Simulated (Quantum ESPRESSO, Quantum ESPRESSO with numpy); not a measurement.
# Carriers in SnO2

Aim: where do the bands of SnO2 have their extrema, how heavy are electrons and holes, and what Seebeck coefficient follows?

Calculated with Quantum ESPRESSO 7.5; DFT PBEsol, scalar-relativistic, plane waves, GBRV ultrasoft pseudopotentials.

Report form: the programs' logs are mostly left out.

**1. The structure**

It takes space group Fd-3m (No. 227, cubic). The conventional cell has a = 9.047 Å, b = 9.047 Å, c = 9.047 Å, α = 90.00°, β = 90.00°, γ = 90.00°. Nearest to Sn lie 6 O at 2.13 Å. Nearest to O lie 3 Sn at 2.13 Å. Farther neighbours and most contacts between anions are not listed.

**2. A first look on a coarse mesh**

A cheap first run: it tells metal from semiconductor and sets the mesh and the occupations of what follows.

probe.in reads:

```
&CONTROL
  calculation = 'scf'
  prefix      = 'x'
  outdir      = './tmp'
  pseudo_dir  = './pseudo'
  tprnfor     = .true.
  tstress     = .true.
  verbosity   = 'high'
/
&SYSTEM
  ibrav       = 0
  nat         = 12
  ntyp        = 2
  ecutwfc     = 45.0
  ecutrho     = 270.0
  occupations = 'smearing'
  smearing    = 'gaussian'
  degauss     = 0.01
/
&ELECTRONS
  conv_thr         = 1.0d-07
  mixing_beta      = 0.7
  electron_maxstep = 100
/
ATOMIC_SPECIES
 Sn    118.7100  Sn.upf
 O      15.9990  O.upf
CELL_PARAMETERS angstrom
     0.000000000    4.523470000    4.523470000
     4.523470000    0.000000000    4.523470000
     4.523470000    4.523470000    0.000000000
ATOMIC_POSITIONS crystal
 Sn     0.125000000   0.125000000   0.625000000
 Sn     0.625000000   0.125000000   0.125000000
 Sn     0.125000000   0.625000000   0.125000000
 Sn     0.125000000   0.125000000   0.125000000
 O      0.890756000   0.890756000   0.890756000
 O      0.890756000   0.327732000   0.890756000
 O      0.890756000   0.890756000   0.327732000
 O      0.327732000   0.890756000   0.890756000
 O      0.922268000   0.359244000   0.359244000
 O      0.359244000   0.359244000   0.922268000
 O      0.359244000   0.922268000   0.359244000
 O      0.359244000   0.359244000   0.359244000
K_POINTS automatic
 4 4 4 0 0 0
```

On the command line:

```sh
$ OMP_NUM_THREADS=1 mpirun -n 4 pw.x -nk 4 -in probe.in > probe.out
```

It took 22 s on 4 MPI ranks of Arm Neoverse V2, shared host; peak memory 0.21 GiB; 86 s of CPU time.

Numbers from this step:

| Property | Result |
| --- | --- |
| free energy | -12158.3258 eV |
| energy per atom | -1013.1938 eV |
| volume per atom | 15.43 Å³ |
| pressure | -5.306 GPa |
| gap on the ground-state mesh | 1.778 eV |

Force by atom:

```tsv
atom	x (eV/Å)	y (eV/Å)	z (eV/Å)	size
Sn1	0.000	0.000	0.000	0.000
Sn2	0.000	0.000	0.000	0.000
Sn3	0.000	0.000	0.000	0.000
Sn4	0.000	0.000	0.000	0.000
O5	0.192	0.192	0.192	0.332
O6	-0.192	0.192	-0.192	0.332
O7	-0.192	-0.192	0.192	0.332
O8	0.192	-0.192	-0.192	0.332
O9	-0.192	0.192	0.192	0.332
O10	0.192	0.192	-0.192	0.332
O11	0.192	-0.192	0.192	0.332
O12	-0.192	-0.192	-0.192	0.332
```

The cell starts stretched (-5.3 GPa), and the mesh shows a gap of 1.78 eV.

**3. Relaxing the structure**

Band edges move by tens of meV for each per cent of volume, so cell and ions are relaxed before anything is read from the bands.

relax.in reads:

```
&CONTROL
  calculation   = 'vc-relax'
  prefix        = 'x'
  outdir        = './tmp'
  pseudo_dir    = './pseudo'
  tprnfor       = .true.
  tstress       = .true.
  forc_conv_thr = 2.0d-05
  etot_conv_thr = 1.0d-07
  nstep         = 40
/
&SYSTEM
  ibrav       = 0
  nat         = 12
  ntyp        = 2
  ecutwfc     = 45.0
  ecutrho     = 270.0
  occupations = 'fixed'
  nbnd        = 54
/
&ELECTRONS
  conv_thr         = 1.0d-11
  mixing_beta      = 0.7
  electron_maxstep = 100
/
&IONS
/
&CELL
  press_conv_thr = 0.1
/
ATOMIC_SPECIES
 Sn    118.7100  Sn.upf
 O      15.9990  O.upf
CELL_PARAMETERS angstrom
     0.000000000    4.523470000    4.523470000
     4.523470000    0.000000000    4.523470000
     4.523470000    4.523470000    0.000000000
ATOMIC_POSITIONS crystal
 Sn     0.125000000   0.125000000   0.625000000
 Sn     0.625000000   0.125000000   0.125000000
 Sn     0.125000000   0.625000000   0.125000000
 Sn     0.125000000   0.125000000   0.125000000
 O      0.890756000   0.890756000   0.890756000
 O      0.890756000   0.327732000   0.890756000
 O      0.890756000   0.890756000   0.327732000
 O      0.327732000   0.890756000   0.890756000
 O      0.922268000   0.359244000   0.359244000
 O      0.359244000   0.359244000   0.922268000
 O      0.359244000   0.922268000   0.359244000
 O      0.359244000   0.359244000   0.359244000
K_POINTS automatic
 6 6 6 0 0 0
```

On the command line:

```sh
$ OMP_NUM_THREADS=1 mpirun -n 4 pw.x -nk 4 -in relax.in > relax.out
```

Elapsed: 6.8 min, on 4 MPI ranks; peak memory 0.23 GiB.

Step by step:

```tsv
step	energy less that of the first step (eV)	largest force (eV/Å)	volume (Å³)
1	0.0000	0.3326	185.12
2	-0.1204	0.0894	179.96
3	-0.1314	0.1721	178.17
4	-0.1380	0.1529	177.11
5	-0.1445	0.0506	175.93
6	-0.1451	0.0078	175.96
7	-0.1452	0.0000	176.04
8	-0.1452	0.0000	176.05
9	-0.0687	0.0024	176.05
```

```tsv
conventional cell, symmetrised	before	after	change
a (Å)	9.047	8.897	-1.7 %
b (Å)	9.047	8.897	-1.7 %
c (Å)	9.047	8.897	-1.7 %
volume (Å³/atom)	15.43	14.67	-4.9 %
```

The atoms that moved most (Å, as changes of fractional coordinates times the final cell):

```tsv
atom	dx	dy	dz	length
O7	0.008	0.008	-0.008	0.013
O8	-0.008	0.008	0.008	0.013
O6	0.008	-0.008	0.008	0.013
O9	0.008	-0.008	-0.008	0.013
O10	-0.008	-0.008	0.008	0.013
O11	-0.008	0.008	-0.008	0.013
O5	-0.008	-0.008	-0.008	0.013
O12	0.008	0.008	0.008	0.013
```

The relaxed structure:

```cif
data_structure
_symmetry_space_group_name_H-M 'P 1'
_symmetry_Int_Tables_number 1
_cell_length_a 6.2910
_cell_length_b 6.2910
_cell_length_c 6.2910
_cell_angle_alpha 60.000
_cell_angle_beta 60.000
_cell_angle_gamma 60.000
_cell_volume 176.05
loop_
_atom_site_label
_atom_site_type_symbol
_atom_site_fract_x
_atom_site_fract_y
_atom_site_fract_z
_atom_site_occupancy
Sn1 Sn 0.12500 0.12500 0.62500 1
Sn2 Sn 0.62500 0.12500 0.12500 1
Sn3 Sn 0.12500 0.62500 0.12500 1
Sn4 Sn 0.12500 0.12500 0.12500 1
O5 O 0.88988 0.88988 0.88988 1
O6 O 0.88988 0.33035 0.88988 1
O7 O 0.88988 0.88988 0.33035 1
O8 O 0.33035 0.88988 0.88988 1
O9 O 0.91965 0.36012 0.36012 1
O10 O 0.36012 0.36012 0.91965 1
O11 O 0.36012 0.91965 0.36012 1
O12 O 0.36012 0.36012 0.36012 1
```

Numbers from this step:

```yaml
free_energy: -12158.3954 eV
energy_per_atom: -1013.1996 eV
volume_per_atom: 14.67 Å³
pressure: 0.302 GPa
gap_on_the_ground_state_mesh: 2.079 eV
```

The relaxation ends with a largest force of 0.0024 eV/Å.

**4. Ground state**

The self-consistent density of the unstrained cell, on which its band runs build.

scf.in reads:

```
&CONTROL
  calculation = 'scf'
  prefix      = 'x'
  outdir      = './tmp'
  pseudo_dir  = './pseudo'
  tprnfor     = .true.
  tstress     = .true.
/
&SYSTEM
  ibrav       = 0
  nat         = 12
  ntyp        = 2
  ecutwfc     = 45.0
  ecutrho     = 270.0
  occupations = 'fixed'
  nbnd        = 54
/
&ELECTRONS
  conv_thr         = 1.0d-12
  mixing_beta      = 0.7
  electron_maxstep = 100
/
ATOMIC_SPECIES
 Sn    118.7100  Sn.upf
 O      15.9990  O.upf
CELL_PARAMETERS angstrom
     0.000000000    4.448377081    4.448377081
     4.448377081    0.000000000    4.448377081
     4.448377081    4.448377081    0.000000000
ATOMIC_POSITIONS crystal
 Sn     0.125000000   0.125000000   0.625000000
 Sn     0.625000000   0.125000000   0.125000000
 Sn     0.125000000   0.625000000   0.125000000
 Sn     0.125000000   0.125000000   0.125000000
 O      0.889881770   0.889881770   0.889881770
 O      0.889881770   0.330354691   0.889881770
 O      0.889881770   0.889881770   0.330354691
 O      0.330354691   0.889881770   0.889881770
 O      0.919645309   0.360118230   0.360118230
 O      0.360118230   0.360118230   0.919645309
 O      0.360118230   0.919645309   0.360118230
 O      0.360118230   0.360118230   0.360118230
K_POINTS automatic
 6 6 6 0 0 0
```

On the command line:

```sh
$ OMP_NUM_THREADS=1 mpirun -n 4 pw.x -nk 4 -in scf.in > scf.out
```

Wall time 65 s (4 MPI ranks); peak memory 0.22 GiB.

This step gave:

```yaml
pressure: 0.301 GPa
```

At this level the gap is 2.08 eV on the k-mesh of the self-consistent run, which can miss the band edges.

**5. Band mesh and path**

A mesh of 8×8×8 points at fixed density shows where the extrema lie and feeds the interpolation.

nscf.in, as its differences from scf.in of step 4:

```diff
@@ -1,3 +1,4 @@
 &CONTROL
-  calculation = 'scf'
+  verbosity = 'high'
+  calculation = 'nscf'
   prefix      = 'x'
@@ -5,6 +6,5 @@
   pseudo_dir  = './pseudo'
-  tprnfor     = .true.
-  tstress     = .true.
 /
 &SYSTEM
+  nbnd = 70
   ibrav       = 0
@@ -15,5 +15,6 @@
   occupations = 'fixed'
-  nbnd        = 54
 /
 &ELECTRONS
+  diago_full_acc = .true.
+  diago_thr_init = 1.0d-9
   conv_thr         = 1.0d-12
@@ -43,2 +44,2 @@
 K_POINTS automatic
- 6 6 6 0 0 0
+ 8 8 8 0 0 0
```

On the command line:

```sh
$ OMP_NUM_THREADS=1 mpirun -n 4 pw.x -nk 4 -in nscf.in > nscf.out
```

Elapsed: 73 s, on 4 MPI ranks; peak memory 0.13 GiB.

This step gave:

```yaml
gap_on_the_band_mesh: 2.079 eV
```

**6. Bands along a path**

Eigenvalues along a path through the zone show the dispersion between the points of the mesh.

A path through the symmetry points, for the eye.

bands.in, as its differences from nscf.in of step 5:

```diff
@@ -2,3 +2,3 @@
   verbosity = 'high'
-  calculation = 'nscf'
+  calculation = 'bands'
   prefix      = 'x'
@@ -43,3 +43,12 @@
  O      0.360118230   0.360118230   0.360118230
-K_POINTS automatic
- 8 8 8 0 0 0
+K_POINTS crystal
+ 50
+   0.000000000  0.000000000  0.000000000 1
+   0.062500000  0.000000000  0.062500000 1
+   0.125000000  0.000000000  0.125000000 1
+   0.187500000  0.000000000  0.187500000 1
+   0.250000000  0.000000000  0.250000000 1
+   0.312500000  0.000000000  0.312500000 1
+   0.375000000  0.000000000  0.375000000 1
+   0.437500000  0.000000000  0.437500000 1
+      [... 42 more points cut here ...]
```

On the command line:

```sh
$ OMP_NUM_THREADS=1 mpirun -n 4 pw.x -nk 4 -in bands.in > bands.out
```

Run time: 2 min. Hardware: 4 MPI ranks; peak memory 0.13 GiB.

Electronic bands along the path, in eV, zero at the Fermi or highest occupied level of the dense run; v1 is the highest filled band, c1 the lowest empty one:

```tsv
point	v4	v3	v2	v1	c1	c2	c3	c4
Γ	-0.41	0.00	0.00	0.00	2.08	5.54	5.54	5.54
halfway	-0.47	-0.32	-0.02	-0.02	3.17	5.48	5.85	5.85
X	-0.56	-0.56	-0.03	-0.03	4.74	4.74	6.11	6.11
halfway	-0.52	-0.50	-0.06	-0.04	4.70	4.81	6.09	6.11
U	-0.45	-0.39	-0.15	-0.09	4.53	5.00	6.04	6.07
jump to K	-0.45	-0.39	-0.15	-0.09	4.53	5.00	6.04	6.07
halfway	-0.29	-0.18	-0.16	-0.09	3.22	5.57	5.79	5.84
Γ	-0.41	0.00	0.00	0.00	2.08	5.54	5.54	5.54
halfway	-0.36	-0.14	-0.08	-0.08	2.90	5.59	5.74	5.74
L	-0.27	-0.27	-0.21	-0.21	3.78	5.35	5.93	5.93
halfway	-0.36	-0.28	-0.21	-0.16	4.12	5.28	5.96	6.00
W	-0.35	-0.35	-0.16	-0.16	4.79	4.79	6.06	6.06
halfway	-0.46	-0.46	-0.08	-0.08	4.77	4.77	6.09	6.09
X	-0.56	-0.56	-0.03	-0.03	4.74	4.74	6.11	6.11
```

The path shows a direct gap of 2.08 eV (valence top at Γ, conduction bottom at Γ).

**7. Curvature at the band edges**

Central differences along 13 directions give the curvature at each extremum. Two step lengths are used, which the caption names.

bands.in, as its differences from that of step 6:

```diff
@@ -44,11 +44,11 @@
 K_POINTS crystal
- 50
+ 106
    0.000000000  0.000000000  0.000000000 1
-   0.062500000  0.000000000  0.062500000 1
-   0.125000000  0.000000000  0.125000000 1
-   0.187500000  0.000000000  0.187500000 1
-   0.250000000  0.000000000  0.250000000 1
-   0.312500000  0.000000000  0.312500000 1
-   0.375000000  0.000000000  0.375000000 1
-   0.437500000  0.000000000  0.437500000 1
-      [... 42 more points cut here ...]
+   0.000000000  0.005663850  0.005663850 1
+   0.005663850  0.000000000  0.005663850 1
+   0.005663850  0.005663850  0.000000000 1
+   0.004004946  0.004004946  0.008009893 1
+  -0.004004946  0.004004946  0.000000000 1
+   0.004004946  0.008009893  0.004004946 1
+  -0.004004946  0.000000000  0.004004946 1
+      [... 98 more points cut here ...]
```

Run time: 3.6 min. Hardware: 4 MPI ranks; peak memory 0.13 GiB; 14 min of CPU time.

This step gave:

```yaml
gap: 2.079 eV
least_direct_gap_at_the_extrema: 2.079 eV
```

Principal masses from central differences at 0.008 and 0.03 1/Å; none where several bands meet, where no mass tensor could be fitted or where the gap at the point is too small for a parabola; 0.04 and 0.08 1/Å away from Γ, extrapolated to zero step, since the plane-wave count jumps with k. Band extrema:

```tsv
band	point	k1	k2	k3	valleys in the zone	degeneracy	E - E_VBM (eV)	direct gap there (eV)	m1 (m_e)	m2 (m_e)	m3 (m_e)	DOS mass of one valley (m_e)	conductivity mass (m_e)	non-parabolicity (1/eV)
conduction	Γ	0	0	0	1	1	2.079	2.079	0.325	0.325	0.325	0.325	0.325	-
valence	Γ	0	0	0	1	3	0	2.079	-	-	-	-	-	-
```

Cartesian directions of the cell. Directional masses, by row:

```tsv
band	point	branch from the edge	offset from the edge (eV)	m along 100 (m_e)	m along 010 (m_e)	m along 001 (m_e)	m along 110 (m_e)	m along 101 (m_e)	m along 011 (m_e)	m along 111 (m_e)
conduction	Γ	1	0	0.325	0.325	0.325	0.325	0.325	0.325	0.325
valence	Γ	1	0	13.7	13.7	13.7	13	13	13	4.06
valence	Γ	2	0	13.7	13.7	13.7	3	3	3	4.06
valence	Γ	3	0	1.29	1.29	1.29	1.94	1.94	1.94	2.33
```

The band alignment (eV, zero at the valence-band maximum):

```tsv
	energy (eV)
conduction Γ	2.08
valence Γ	0.00
valence Γ	0.00
valence Γ	0.00
```

The refined gap is 2.079 eV, within a few meV of the value on the ground-state mesh. The valence top is threefold here, which spin–orbit coupling would split.

**8. Transport from the interpolated bands**

Boltzmann transport with one relaxation time: doping only moves the chemical potential, and τ drops out of the Seebeck and Hall coefficients.

This step: DFT PBEsol, scalar-relativistic, plane waves, GBRV ultrasoft pseudopotentials (Quantum ESPRESSO with numpy post-processing).

Numbers from this step:

```yaml
hole_density_of_states_mass_at_300_k: 16.3 m_e, all valleys
electron_density_of_states_mass_at_300_k: 0.318 m_e, all valleys; rough where light
gap_used: 2.079 eV
```

Rigid bands, constant relaxation time; rows that the mesh does not resolve are left out; x, y and z agree. Transport, by row, the first 40 of 47 rows:

```tsv
T (K)	doping (cm^-3, + holes)	mu - E_VBM (eV)	S x (uV/K)	sigma/tau x (1/(Ω m s))	kappa_e/tau x (W/(m K s))	S² sigma/tau x (W/(m K² s))	R_H, B along z (cm³/C)	Lorenz number (1e-8 V²/K²)	conductivity mass (m_e)	minority/majority carriers	mean S with tau ~ 1/DOS (uV/K)
300	-1.00e21	2.934	-11.5	5.18e19	3.79e14	6.80e9	-0.00623	2.44	0.544	8.50e-50	-1.4
300	-3.00e20	2.513	-24.6	1.99e19	1.44e14	1.21e10	-0.0207	2.4	0.424	3.30e-42	-12
300	-1.00e20	2.301	-49.1	7.35e18	5.18e13	1.77e10	-0.0624	2.35	0.384	3.60e-38	-21.8
300	-3.00e19	2.18	-96.6	2.38e18	1.55e13	2.22e10	-0.208	2.17	0.356	1.30e-35	-66.8
300	-1.00e19	2.119	-163.7	8.21e17	4.98e12	2.20e10	-0.628	2.02	0.343	4.20e-34	-126
300	-3.00e18	2.075	-255.1	2.52e17	1.45e12	1.64e10	-2.09	1.92	0.336	7.70e-33	-212
300	-1.00e18	2.042	-346	8.45e16	4.76e11	1.01e10	-6.25	1.88	0.333	8.00e-32	-301
300	-1.00e17	1.981	-542.7	8.48e15	4.73e10	2.50e9	-62.5	1.86	0.332	8.60e-30	-496.7
300	1.00e17	0.251	1041	6.72e14	2.42e9	7.28e8	42.6	1.2	4.2	8.70e-30	1020
300	1.00e18	0.1914	842.9	6.72e15	2.42e10	4.77e9	4.26	1.2	4.2	8.70e-32	822.1
300	3.00e18	0.163	748.2	2.02e16	7.27e10	1.13e10	1.42	1.2	4.2	9.60e-33	727.4
300	1.00e19	0.1319	644.4	6.72e16	2.42e11	2.79e10	0.426	1.2	4.2	8.70e-34	623.7
300	3.00e19	0.1034	549.8	2.02e17	7.27e11	6.09e10	0.142	1.2	4.2	9.60e-35	529.2
300	1.00e20	0.0719	446.1	6.71e17	2.42e12	1.34e11	0.0425	1.2	4.2	8.50e-36	425.9
300	3.00e20	0.0425	351.5	2.01e18	7.27e12	2.48e11	0.0141	1.21	4.21	9.10e-37	332.6
300	1.00e21	0.0079	247.8	6.65e18	2.42e13	4.08e11	0.00417	1.21	4.24	7.20e-38	232.8
600	-1.00e21	2.929	-23.7	5.16e19	7.47e14	2.90e10	-0.00624	2.41	0.547	1.10e-24	-3.7
600	-3.00e20	2.507	-49	1.97e19	2.74e14	4.73e10	-0.0208	2.31	0.429	1.30e-20	-22.8
600	-1.00e20	2.291	-93	7.24e18	9.45e13	6.26e10	-0.0625	2.17	0.389	2.50e-18	-52.5
600	-3.00e19	2.157	-165.6	2.30e18	2.77e13	6.31e10	-0.209	2.01	0.367	1.10e-16	-120.6
600	-1.00e19	2.076	-248.3	7.85e17	9.06e12	4.84e10	-0.627	1.92	0.359	1.60e-15	-200.5
600	-3.00e18	2.005	-347.3	2.38e17	2.69e12	2.87e10	-2.09	1.89	0.355	2.10e-14	-297.9
600	-1.00e18	1.946	-440.5	7.96e16	8.95e11	1.54e10	-6.27	1.87	0.354	2.00e-13	-390.7
600	-1.00e17	1.826	-638.3	7.97e15	8.93e10	3.25e9	-62.7	1.87	0.354	2.00e-11	-588.2
600	1.00e17	0.5523	1077	5.42e14	2.66e9	6.29e8	44.1	0.819	5.2	2.00e-11	1074
600	1.00e18	0.4333	879	5.42e15	2.66e10	4.19e9	4.41	0.819	5.2	2.00e-13	875.3
600	3.00e18	0.3764	784.3	1.63e16	7.99e10	1.00e10	1.47	0.819	5.2	2.20e-14	780.6
600	1.00e19	0.3142	680.6	5.42e16	2.66e11	2.51e10	0.441	0.819	5.2	2.00e-15	676.9
600	3.00e19	0.2573	585.9	1.62e17	7.99e11	5.58e10	0.147	0.819	5.2	2.20e-16	582.2
600	1.00e20	0.1947	482	5.41e17	2.66e12	1.26e11	0.0441	0.821	5.21	2.00e-17	478.4
600	3.00e20	0.137	387	1.62e18	8.01e12	2.42e11	0.0147	0.826	5.23	2.20e-18	383.7
600	1.00e21	0.0716	282.1	5.30e18	2.68e13	4.22e11	0.00441	0.843	5.31	1.80e-19	279.7
900	-3.00e20	2.497	-72.1	1.94e19	3.86e14	1.01e11	-0.0209	2.21	0.436	2.50e-13	-35.1
900	-1.00e20	2.271	-129.7	7.08e18	1.31e14	1.19e11	-0.0626	2.05	0.398	1.40e-11	-81.5
900	-3.00e19	2.119	-213.9	2.22e18	3.86e13	1.02e11	-0.209	1.93	0.38	3.30e-10	-161.4
900	-1.00e19	2.015	-301.8	7.54e17	1.28e13	6.86e10	-0.628	1.88	0.374	3.70e-9	-247.7
900	-3.00e18	1.915	-402.9	2.28e17	3.81e12	3.70e10	-2.09	1.86	0.371	4.50e-8	-348.3
900	-1.00e18	1.828	-496.9	7.60e16	1.27e12	1.88e10	-6.28	1.86	0.371	4.20e-7	-442
900	-1.00e17	1.648	-694.9	7.61e15	1.27e11	3.67e9	-62.8	1.86	0.37	4.20e-5	-640
900	1.00e17	0.867	1098	4.37e14	5.44e9	5.27e8	44.5	1.38	6.45	4.20e-5	-
```

Mean of the diagonal. Seebeck coefficient against p-type doping:

```tsv
p-type doping (cm^-3)	300 K (μV/K)	600 K (μV/K)	900 K (μV/K)
1.0e17	1041	1077	1098
1.0e18	843	879	902
3.0e18	748	784	807
1.0e19	644	681	703
3.0e19	550	586	608
1.0e20	446	482	505
3.0e20	352	387	410
1.0e21	248	282	305
```

The density of states has structure finer than the step of the table below, so its rows give means over 0.1 eV, whole bins alone (the curve runs from -1.5 to 3.56 eV). Peaks (eV: height): -0.96: 14.3, -0.66: 30.2, -0.58: 31.8, -0.38: 22.3, -0.16: 26.3.

The density of states by energy, zero at the valence-band maximum; means over each step:

energy (eV), density of states (states/eV/cell) and a bar:
```
     -1.4        5.2 ######
     -1.3        6.5 #######
     -1.2        5.4 ######
     -1.1        7.3 ########
     -1.0       11.3 #############
     -0.9       11.7 ##############
     -0.8        8.7 ##########
     -0.7       20.7 ########################
     -0.6       26.0 ##############################
     -0.5       15.4 ##################
     -0.4       20.4 ########################
     -0.3       17.3 ####################
     -0.2       16.6 ###################
     -0.1       21.2 #########################
      0.0        6.7 ########
      0.1        0.0 
      0.2        0.0 
      0.3        0.0 
      0.4        0.0 
      0.5        0.0 
      0.6        0.0 
      0.7        0.0 
      0.8        0.0 
      0.9        0.0 
      1.0        0.0 
      1.1        0.0 
      1.2        0.0 
      1.3        0.0 
      1.4        0.0 
      1.5        0.0 
      1.6        0.0 
      1.7        0.0 
      1.8        0.0 
      1.9        0.0 
      2.0        0.0 
      2.1        0.0 
      2.2        0.1 
      2.3        0.1 
      2.4        0.2 
      2.5        0.2 
      2.6        0.2 
      2.7        0.3 
      2.8        0.3 
      2.9        0.4 
      3.0        0.4 
      3.1        0.5 #
      3.2        0.6 #
      3.3        0.6 #
      3.4        0.7 #
      3.5        0.8 #
```

Settings: bands on 8×8×8 points, 216 star functions (5 a point), sums on 60×60×60; no shift of the gap.

The thermal density-of-states mass of electrons, 0.32 mₑ, agrees with 0.33 mₑ from the curvature and the valley count.

**9. Outcome**

```json
{"gap": "2.079 eV, direct", "valence-band maximum": "Γ", "conduction-band minimum": "Γ", "electron masses (mₑ)": "0.325, 0.325, 0.325", "hole masses along [100], from the top branch down (mₑ)": "13.7, 13.7, 1.29", "hole masses along [111], from the top branch down (mₑ)": "4.06, 4.06, 2.33", "Seebeck coefficient at 300 K, n-type 1e19 cm⁻³ (x, y, z)": "-164, -164, -164 µV/K", "Seebeck coefficient at 300 K, p-type 1e19 cm⁻³ (x, y, z)": "644, 644, 644 µV/K"}
```

What this shows: SnO2 has a direct gap of 2.08 eV at this level, from Γ to Γ, with conductivity masses of 0.33 mₑ (from the curvature) for electrons and 4.2 mₑ (thermal average) for holes. The conduction valley is nearly isotropic. The valence top is 3-fold degenerate, so holes have several branches whose masses depend on direction. Spin–orbit coupling, left out here, would split a branch off, which lowers the hole density of states and the p-type Seebeck coefficient. At 1e20 cm⁻³ and 300 K the power factor over τ is larger for holes, by a factor of 7.6; equal relaxation times are assumed, which favours heavy bands. Between 1e17 and 1e18 cm⁻³ the Seebeck coefficient of holes falls by 198 µV/K, the (k/e) ln 10 = 198 µV/K a decade of a non-degenerate gas. At 300 K and 1e18 cm⁻³ the holes give a Lorenz number of 1.20e-8 V²/K², against 1.86e-8 for one parabolic band: bands that are flat along one direction or narrow against kT pull it down (1.49e-8 in two dimensions). Holes this heavy tend to trap themselves as small polarons, for which band transport fails. Semilocal functionals usually give gaps that are too small, and light masses that are too light along with them. Spin–orbit coupling is left out, which can shift and split bands of the heavier elements.

[Launcher and loader lines and one remark on files are left out of these logs.]

[Logs are printed without paths, hosts, clocks, repeated set-up lines and the standing remarks that a program may print on its own settings, such as how far it seeks lower states.]

[Hosts, paths, dates, database ids (printed as entryN), source tags and the programs' standing remarks are cut or masked in the printed files.]
